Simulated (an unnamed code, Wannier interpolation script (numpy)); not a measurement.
# Strain and the Hall conductivities of HfOs

Aim: follow the Hall conductivities of HfOs as the cell is strained.

Program: the unnamed code. Level of theory: PBE, plane waves, spinors with spin–orbit coupling; Wannier interpolation. Results are calculated unless marked as measured.

### 1. Starting point

Symmetry: Pm-3m, No. 221, cubic system. Conventional cell: a = 3.239 Å, b = 3.239 Å, c = 3.239 Å, α = 90.00°, β = 90.00°, γ = 90.00°. Nearest to Hf lie 8 Os at 2.81 Å. Os has 8 Hf at 2.81 Å nearest. Farther neighbours are not listed.

The cell is taken from the Crystallography Open Database. 

### 2. Self-consistent run, the unnamed code

A spin Hall current needs spin–orbit coupling here, so the states are spinors from the start. The run fixes the density and the energy scale for the windows of the Wannier step. A path through the zone is solved too, as a test for the model.

input.yaml

```yaml
crystal:
  lattice:
    - [3.239, 0.0, 0.0]
    - [0.0, 3.239, 0.0]
    - [0.0, 0.0, 3.239]
  atoms:
    - { symbol: Hf, position: [0.0, 0.0, 0.0] }
    - { symbol: Os, position: [0.5, 0.5, 0.5] }
kpoints:
  mp_grid: { grid: [7, 7, 7] }
  band_path:
    path:
      - [0.0, 0.0, 0.0]
      - [0.0, 0.5, 0.0]
      - [0.5, 0.5, 0.0]
      - [0.0, 0.0, 0.0]
      - [0.5, 0.5, 0.5]
      - [0.0, 0.5, 0.0]
    npoints: 15
scf:
  occupations: { method: fermi_dirac, width: 0.05 }
  n_extra_bands: 26
  max_iter: 120
hamiltonian:
  xc: pbe
magnetization:
  noncollinear: true
  spin_orbit: true
output:
  write_bands: true
  eigenvalues: true
checkpoint:
  write: ck
```

Started as:

```sh
> dft run input.yaml --threads 2 --pin off --max-ram 5120MiB --backend cpu --events-out ev --progress --plain --runs-dir out
```

Numbers of over 12 decimals in the logs are rounded to 6 here.

Output:

```text
scf.n_extra_bands = 26 over 42 filled bands (N_el = 42.0): the run solves 68 bands
Engine: dft, aarch64-unknown-linux-gnu
Pseudopotentials: kind: paw_fr
Pseudopotential: Hf, paw_fr, valence charge 26, recommended cutoff 420 eV (normal), Hf.paw#standard-fr
Pseudopotential: Os, paw_fr, valence charge 16, recommended cutoff 420 eV (normal), Os.paw#standard-fr
Functional definition: PBE
[...]
k-point 0: bands = [... 38 lower, 22.0332, 22.0332, 22.6373, 22.6373, 26.4032, 26.4032, 26.4032, 26.4032, ... 22 higher]
  k-point 1: bands = [... 38 lower, 22.0976, 22.0976, 22.6672, 22.6672, 25.8019, 25.8019, 26.5580, 26.5580, ... 22 higher]
  k-point 2: bands = [... 38 lower, 22.1778, 22.1778, 22.8912, 22.8912, 24.4479, 24.4479, 25.8495, 25.8495, ... 22 higher]
  k-point 19: bands = [... 38 lower, 21.6825, 21.6825, 21.8971, 21.8971, 24.6993, 24.6993, 24.7975, 24.7975, ... 22 higher]
[key lines of the parts left out:]
SCF converged after 8 iterations
Magnetization: |M| = 0.0000 μB,  M = (+0.0000, +0.0000, +0.0000) μB
Free energy (F): -27155.163356 eV
Fermi energy:    23.515444 eV
```

Elapsed: 18 s, on 2 threads of Arm Neoverse V1, shared host; peak memory 0.51 GiB; 35 s of CPU time.

Numbers from this step:

```yaml
fermi_energy: 23.52 eV
```

The run, held to time reversal, converged; its Fermi energy lies at 23.52 eV on this program's zero.

### 3. The Wannier set

The dense sums are done on a tight-binding model made from this coarse mesh. The frozen window covers the Fermi energy, where the model has to be best; the outer window reaches high to give the trial orbitals states to project on.

Trial orbitals: Hf 6s, Hf 6p, Hf 5d, Os 6s, Os 6p and Os 5d (36 spinor functions). The windows are counted from the Fermi energy of the run before: outer to 37.6 eV above it, frozen to 3.0 eV.

input.yaml, the sections that differ from step 2:

```yaml
kpoints:
  mp_grid: { grid: [7, 7, 7] }
checkpoint:
  read: ck
output:
  wannier:
    kmesh: [4, 4, 4]
    projections:
      - { species: Hf, l: s, shell: 6 }
      - { species: Hf, l: p, shell: 6 }
      - { species: Hf, l: d, shell: 5 }
      - { species: Os, l: s, shell: 6 }
      - { species: Os, l: p, shell: 6 }
      - { species: Os, l: d, shell: 5 }
    seedname: w
    disentanglement:
      window: [14.67, 61.16]
      frozen_window: [14.67, 26.52]
      conv_tol: 1.0e-07
      mix: 1.0
    minimise: true
    conv_tol: 1.0e-05
    max_iter: 1500
    write_tb: true
# crystal, scf, hamiltonian, magnetization: as in step 2
```

Output:

```text
Hf: the file doesn't list 6p, so it is added from the neutral free atom; the dataset's partial waves leave at most 7.4e-4 of an orbital's norm unspanned inside its sphere
Os: the file doesn't list 6p, so it is added from the neutral free atom; the dataset's partial waves leave at most 5.1e-3 of an orbital's norm unspanned inside its sphere
[...]
Crystal: 2 atoms, lattice volume = 33.981 Å³
[...]
WARN: <dir> 28 periodic images of 28 elements of H(R) lie 4.88e-4 to 1.95e-3 Å beyond their element's nearest image, near the 9.77e-4 Å window within which an element is shared among its images; whether they share it moves the interpolated H(k) by 1.6e-2 eV (Frobenius norm, root mean square over the Brillouin zone); at the model's own mesh points H(k) does not change
[key lines of the parts left out:]
SCF converged after 2 iterations
Magnetization: |M| = 0.0000 μB,  M = (+0.0000, +0.0000, +0.0000) μB
Free energy (F): -27155.163356 eV
Fermi energy:    23.515403 eV
```

Elapsed: 39 s, on 2 threads; peak memory 0.76 GiB; 73 s of CPU time.

Numbers from this step:

```
gauge-invariant spread                         : 34.84 Å²
total spread                                   : 41.84 Å²
line searches of the spread                    : 29
subspace iterations                            : 60
mean miss of frozen states between mesh points : 0.008343 eV
```

The run warns that some states missed the solver's threshold; the test on the path below shows whether that reached the model.

### 4. Sums over the zone

Now the model is summed over the zone. Several meshes show the convergence; the finer ones use the symmetry of the state to skip equivalent points.

A script picks the subspace from the projections, lowers the spread by a short descent, and takes spin and orbital operators from the orthonormalised projections. Pairs of states closer than 0.02 eV are damped in the spin and orbital sums (the key broadening serves the optics alone). Meshes are rounded to multiples of the Wannier mesh, and the results are averaged over the point group, which imposes its zeros and equalities. The tops of the windows are set anew from the energies on the Wannier mesh. 

berry.in

```
seed = w
model = projections
fermi_energy = 23.51544
temperature = 300
threads = 2
electrons = 12
meshes = 20 20 20  44 44 44  64 64 64
reduce_mesh = true
outer_window = 14.67 60.25
frozen_window = 14.67 26.52
subspace_iterations = 15
spread_steps = 150
start = atomic
broadening = 0.1
bands_file = bands.tsv
path = 0 0 0  0 0.5 0  0.5 0.5 0  0 0 0  0.5 0.5 0.5  0 0.5 0
check_window = 1.5
```

Started as:

```sh
> python berry.py berry.in
```

Output:

```text
Wannier interpolation of Berry-phase quantities

 bands 102, functions 36, k-points 64 (4 4 4), neighbours 6
 states in the outer window: 60 to 70; frozen: 16 to 20
 subspace: Omega_I = 35.1569 A^2 after 15 iterations; least singular value of the projections 4.43e-02; spread descent 42 steps; share on the trial orbitals 0.9874
 total spread 56.9757 A^2
   n      centre (A)                     spread (A^2)
   1    0.0000    0.0000    0.0000     1.7829
   2    0.0000    0.0000    0.0000     1.7829
   3    0.0000    0.0000    0.0000     2.4369
   4    0.0000    0.0000    0.0000     2.4369
   5    0.0000    0.0000    0.0000     2.4360
   6    0.0000    0.0000    0.0000     2.4360
[...]
sums are averaged over 96 operations of the point group (48 with time reversal)
 Fermi level of the model for 12 electrons at 300 K: 23.7632 eV (+248 meV from the typed one)

 bands on the path within 1.5 eV of the Fermi level: miss against the run's own, r.m.s. 32.0 meV, largest 141 meV (626 levels)
 model ready after 10 s

 anomalous Hall conductivity at the Fermi level (S/cm)
   mesh            T = 0: yz          zx          xy    |  T: yz          zx          xy       seconds   points summed
   20   20   20          0.0         0.0         0.0  |         0.0         0.0         0.0      11.7      8000
   44   44   44          0.0         0.0         0.0  |         0.0         0.0         0.0       5.3      3584
   64   64   64          0.0         0.0         0.0  |         0.0         0.0         0.0      15.1     10560
 mesh 20 20 20: spin Hall z:xy x:yz y:zx      85.2      85.2      85.2; orbital    3235.4    3235.4    3235.4; Nernst   0.000   0.000   0.000
 mesh 44 44 44: spin Hall z:xy x:yz y:zx      87.6      87.6      87.6; orbital    3132.3    3132.3    3132.3; Nernst   0.000   0.000   0.000
 mesh 64 64 64: spin Hall z:xy x:yz y:zx      83.8      83.8      83.8; orbital    3212.7    3212.7    3212.7; Nernst   0.000   0.000   0.000
 largest part removed by the averaging on the shifted mesh 20 20 20 (noise of model and mesh): ahc 0, shc 21, ohc 190

 at the Fermi level, T = 300 K: states below 11.999, density of states 0.277 /eV a cell
[...]
plasma energies xx yy zz (eV):    4.146    4.146    4.146
[...]
spin Hall conductivity ((hbar/e) S/cm); rows current, columns field
   x         0.0        0.0        0.0
             0.0        0.0       83.8
             0.0      -83.8        0.0
   y         0.0        0.0      -83.8
             0.0        0.0        0.0
            83.8        0.0        0.0
   z         0.0       83.8        0.0
           -83.8        0.0        0.0
             0.0        0.0        0.0
 orbital (atom-centred) Hall conductivity ((hbar/e) S/cm); rows current, columns field
   x         0.0        0.0        0.0
             0.0        0.0     3212.7
             0.0    -3212.7        0.0
   y         0.0        0.0    -3212.7
             0.0        0.0        0.0
          3212.7        0.0        0.0
   z         0.0     3212.7        0.0
         -3212.7        0.0        0.0
             0.0        0.0        0.0
[...]
done after 43 s
```

Elapsed: 43 s, on 2 threads; peak memory 0.36 GiB.

Counting electrons on the dense mesh moves the Fermi energy by +248 meV from the typed one; the mesh and smearing of the self-consistent run and the miss of the model all enter. All sums of the script use the moved value.

The model follows the run's bands within 1.5 eV of the Fermi energy to 32 meV r.m.s. and 141 meV at worst, inside the 50 and 400 meV that were set as limits.

On the meshes from coarse to fine the spin Hall component z:xy at 300 K reads 85, 88 and 84 (hbar/e) S/cm. The last step changes it by about 5 %.

T = 300 K, mesh [64, 64, 64]. The spin Hall conductivity, z:xy = x:yz = y:zx by shift of the Fermi energy, zero at the neutral filling:

| shift of the Fermi energy (eV) | spin Hall conductivity, z:xy = x:yz = y:zx ((hbar/e) S/cm) |
| --- | --- |
| -1.50 | 299 |
| -1.40 | 206 |
| -1.35 | 174 |
| -1.25 | 130 |
| -1.20 | 116 |
| -1.10 | 108 |
| -1.00 | 138 |
| -0.95 | 161 |
| -0.85 | 189 |
| -0.75 | 184 |
| -0.70 | 191 |
| -0.60 | 203 |
| -0.55 | 196 |
| -0.45 | 165 |
| -0.35 | 139 |
| -0.30 | 127 |
| -0.20 | 106 |
| -0.10 | 95.5 |
| -0.05 | 90.1 |
| 0.00 | 83.8 |
| 0.05 | 77.6 |
| 0.10 | 73.7 |
| 0.20 | 72.3 |
| 0.30 | 70.7 |
| 0.35 | 74.3 |
| 0.45 | 105 |
| 0.55 | 137 |
| 0.60 | 202 |
| 0.70 | 504 |
| 0.75 | 583 |
| 0.85 | 477 |
| 0.95 | 577 |
| 1.00 | 614 |
| 1.10 | 769 |
| 1.20 | 908 |
| 1.25 | 950 |
| 1.35 | 997 |
| 1.40 | 993 |
| 1.50 | 963 |

### 5. The state with spin–orbit coupling, the unnamed code

The cell is changed (volume strain +0.060, counted from the unstrained cell), and the chain is run anew.

The cell differs from the one that the last finished run ended in (a 3.239 → 3.303 Å, b 3.239 → 3.303 Å, c 3.239 → 3.303 Å).

input.yaml, the sections that differ from step 3:

```yaml
crystal:
  lattice:
    - [3.30252593, 0.0, 0.0]
    - [0.0, 3.30252593, 0.0]
    - [0.0, 0.0, 3.30252593]
  atoms:
    - { symbol: Hf, position: [0.0, 0.0, 0.0] }
    - { symbol: Os, position: [0.5, 0.5, 0.5] }
kpoints:
  mp_grid: { grid: [6, 6, 6] }
  band_path:
    path:
      - [0.0, 0.0, 0.0]
      - [0.0, 0.5, 0.0]
      - [0.5, 0.5, 0.0]
      - [0.0, 0.0, 0.0]
      - [0.5, 0.5, 0.5]
      - [0.0, 0.5, 0.0]
    npoints: 15
output:
  write_bands: true
  eigenvalues: true
checkpoint:
  write: ck
# scf, hamiltonian, magnetization: as in step 3
```

Started as:

```sh
> dft run input.yaml --threads 2 --pin off --max-ram 5120MiB --backend cpu --events-out ev --progress --plain --runs-dir out
```

Output:

```text
[...]
Crystal: 2 atoms, lattice volume = 36.020 Å³
Basis set: ecut = 420 eV, 739 PW (Γ)
Bands: 68, of which v1, the nominal top of the filled ones, is band 42 counted from 1 (41 counted from 0)
Symmetry: 48 space group operations + 48 with time reversal
[...]
k-points: 20 of 216
Projection manifold: j_resolved (fully-relativistic pseudo-atomic orbitals)
[...]
k-point 0: bands = [... 38 lower, 20.5867, 20.5867, 21.1886, 21.1886, 24.7558, 24.7558, 24.7558, 24.7558, ... 22 higher]
  k-point 1: bands = [... 38 lower, 20.6591, 20.6591, 21.2277, 21.2277, 24.0449, 24.0449, 24.8916, 24.8916, ... 22 higher]
  k-point 2: bands = [... 38 lower, 20.7351, 20.7351, 21.5007, 21.5007, 22.5589, 22.5589, 23.8422, 23.8422, ... 22 higher]
  k-point 19: bands = [... 38 lower, 20.6230, 20.6230, 20.6230, 20.6230, 22.8654, 22.8654, 22.8654, 22.8654, ... 22 higher]
[key lines of the parts left out:]
SCF converged after 10 iterations
Magnetization: |M| = 0.0000 μB,  M = (+0.0000, +0.0000, +0.0000) μB
Free energy (F): -27155.088558 eV
Fermi energy:    22.535724 eV
```

Elapsed: 19 s, on 2 threads; peak memory 0.52 GiB.

Read from the output:

| Item | Value |
| --- | --- |
| Fermi energy | 22.54 eV |

The run, held to time reversal, converged; its Fermi energy lies at 22.54 eV on this program's zero.

### 6. The Wannier set

The Wannier step is made anew for this run.

Trial orbitals: Hf 6s, Hf 6p, Hf 5d, Os 6s, Os 6p and Os 5d (36 spinor functions). The windows are counted from the Fermi energy of the run before: outer to 36.2 eV above it, frozen to 3.0 eV.

input.yaml, the sections that differ from step 5:

```yaml
kpoints:
  mp_grid: { grid: [6, 6, 6] }
checkpoint:
  read: ck
output:
  wannier:
    kmesh: [4, 4, 4]
    projections:
      - { species: Hf, l: s, shell: 6 }
      - { species: Hf, l: p, shell: 6 }
      - { species: Hf, l: d, shell: 5 }
      - { species: Os, l: s, shell: 6 }
      - { species: Os, l: p, shell: 6 }
      - { species: Os, l: d, shell: 5 }
    seedname: w
    disentanglement: { window: [13.46, 58.75], frozen_window: [13.46, 25.54] }
# crystal, scf, hamiltonian, magnetization: as in step 5
```

Output:

```text
[...]
Crystal: 2 atoms, lattice volume = 36.020 Å³
Basis set: ecut = 420 eV, 739 PW (Γ)
Bands: 68, of which v1, the nominal top of the filled ones, is band 42 counted from 1 (41 counted from 0)
Symmetry: 48 space group operations + 48 with time reversal
[...]
k-points: 20 of 216
Projection manifold: j_resolved (fully-relativistic pseudo-atomic orbitals)
[...]
k-point 0: bands = [... 38 lower, 20.5867, 20.5867, 21.1886, 21.1886, 24.7558, 24.7558, 24.7558, 24.7558, ... 22 higher]
  k-point 1: bands = [... 38 lower, 20.6591, 20.6591, 21.2277, 21.2277, 24.0449, 24.0449, 24.8916, 24.8916, ... 22 higher]
  k-point 2: bands = [... 38 lower, 20.7351, 20.7351, 21.5007, 21.5007, 22.5589, 22.5589, 23.8422, 23.8422, ... 22 higher]
  k-point 19: bands = [... 38 lower, 20.6230, 20.6230, 20.6230, 20.6230, 22.8654, 22.8654, 22.8654, 22.8654, ... 22 higher]
[key lines of the parts left out:]
SCF converged after 2 iterations
Magnetization: |M| = 0.0000 μB,  M = (+0.0000, +0.0000, +0.0000) μB
Free energy (F): -27155.088558 eV
Fermi energy:    22.535720 eV
```

It took 35 s on 2 threads; peak memory 0.77 GiB.

The run warns that some states missed the solver's threshold; the test on the path below shows whether that reached the model.

The run wrote the overlaps, projections and energies for the next step.

### 7. Sums over the zone

The script again builds its own model from the overlaps and sums it.

berry.in

```
seed = w
model = projections
fermi_energy = 22.53572
temperature = 300
threads = 2
electrons = 12
meshes = 20 20 20  44 44 44  64 64 64
reduce_mesh = true
outer_window = 13.46 57.48
frozen_window = 13.46 25.54
subspace_iterations = 15
spread_steps = 150
start = atomic
l_leaves_out = 2 5  # p shells of the metals
broadening = 0.05
bands_file = bands.tsv
path = 0 0 0  0 0.5 0  0.5 0.5 0  0 0 0  0.5 0.5 0.5  0 0.5 0
check_window = 1.5
```

Started as:

```sh
> python berry.py berry.in
```

Output:

```text
Wannier interpolation of Berry-phase quantities

 bands 102, functions 36, k-points 64 (4 4 4), neighbours 6
 states in the outer window: 60 to 70; frozen: 16 to 20
 subspace: Omega_I = 35.7927 A^2 after 15 iterations; least singular value of the projections 5.07e-02; spread descent 150 steps; share on the trial orbitals 0.9876
 total spread 43.4910 A^2
   n      centre (A)                     spread (A^2)
   1    0.9276   -0.0001    0.0000     1.3738
   2   -0.9275    0.0002    0.0000     1.3739
   3    0.0000    0.0000    0.9273     1.3740
   4    0.0000    0.0000    0.9274     1.3739
   5   -0.9275    0.0000    0.0000     1.3738
   6    0.9274    0.0001    0.0000     1.3738
[...]
sums are averaged over 96 operations of the point group (48 with time reversal)
 Fermi level of the model for 12 electrons at 300 K: 22.2640 eV (-272 meV from the typed one)

 bands on the path within 1.5 eV of the Fermi level: miss against the run's own, r.m.s. 30.8 meV, largest 121 meV (670 levels)
 model ready after 19 s

 anomalous Hall conductivity at the Fermi level (S/cm)
   mesh            T = 0: yz          zx          xy    |  T: yz          zx          xy       seconds   points summed
   20   20   20          0.0         0.0         0.0  |         0.0         0.0         0.0      12.7      8000
   44   44   44          0.0         0.0         0.0  |         0.0         0.0         0.0       5.8      3584
   64   64   64          0.0         0.0         0.0  |         0.0         0.0         0.0      16.3     10560
 mesh 20 20 20: spin Hall z:xy x:yz y:zx      98.4      98.4      98.4; orbital    3082.5    3082.5    3082.5; Nernst   0.000   0.000   0.000
 mesh 44 44 44: spin Hall z:xy x:yz y:zx      84.9      84.9      84.9; orbital    3059.9    3059.9    3059.9; Nernst   0.000   0.000   0.000
 mesh 64 64 64: spin Hall z:xy x:yz y:zx      85.6      85.6      85.6; orbital    3064.0    3064.0    3064.0; Nernst   0.000   0.000   0.000
 largest part removed by the averaging on the shifted mesh 20 20 20 (noise of model and mesh): ahc 0, shc 4, ohc 25

 at the Fermi level, T = 300 K: states below 11.999, density of states 0.260 /eV a cell
[...]
plasma energies xx yy zz (eV):    3.323    3.323    3.323
[...]
spin Hall conductivity ((hbar/e) S/cm); rows current, columns field
   x         0.0        0.0        0.0
             0.0        0.0       85.6
             0.0      -85.6        0.0
   y         0.0        0.0      -85.6
             0.0        0.0        0.0
            85.6        0.0        0.0
   z         0.0       85.6        0.0
           -85.6        0.0        0.0
             0.0        0.0        0.0
 orbital (atom-centred) Hall conductivity ((hbar/e) S/cm); rows current, columns field
   x         0.0        0.0        0.0
             0.0        0.0     3064.0
             0.0    -3064.0        0.0
   y         0.0        0.0    -3064.0
             0.0        0.0        0.0
          3064.0        0.0        0.0
   z         0.0     3064.0        0.0
         -3064.0        0.0        0.0
             0.0        0.0        0.0
[...]
done after 54 s
```

Run time: 54 s. Hardware: 2 threads; peak memory 0.45 GiB; 92 s of CPU time.

The model's Fermi energy had to move by over 0.25 eV to hold the electrons, so its sums are not taken as properties.

This step gave:

* least singular value of the projections: 0.05069
* miss along the path near the Fermi energy, r.m.s.: 0.03075 eV
* miss along the path near the Fermi energy, largest: 0.1206 eV

(Part 1 of 2 ends here.)

[Logs and program files are shortened in this print: banners, set-up blocks, solver, clock and traceback lines can be left out without a mark of their own.]

[Logs are printed without paths, hosts, clocks, repeated set-up lines and the standing remarks that a program may print on its own settings, such as how far it seeks lower states.]

[Hosts, paths, dates, database ids (printed as entryN), source tags and the programs' standing remarks are cut or masked in the printed files.]

[Where a cell is said to come from a database of computed structures, the database is the Materials Project.]

[Lattice constants of own cells that a recipe calls measured were typed without a cited source.]
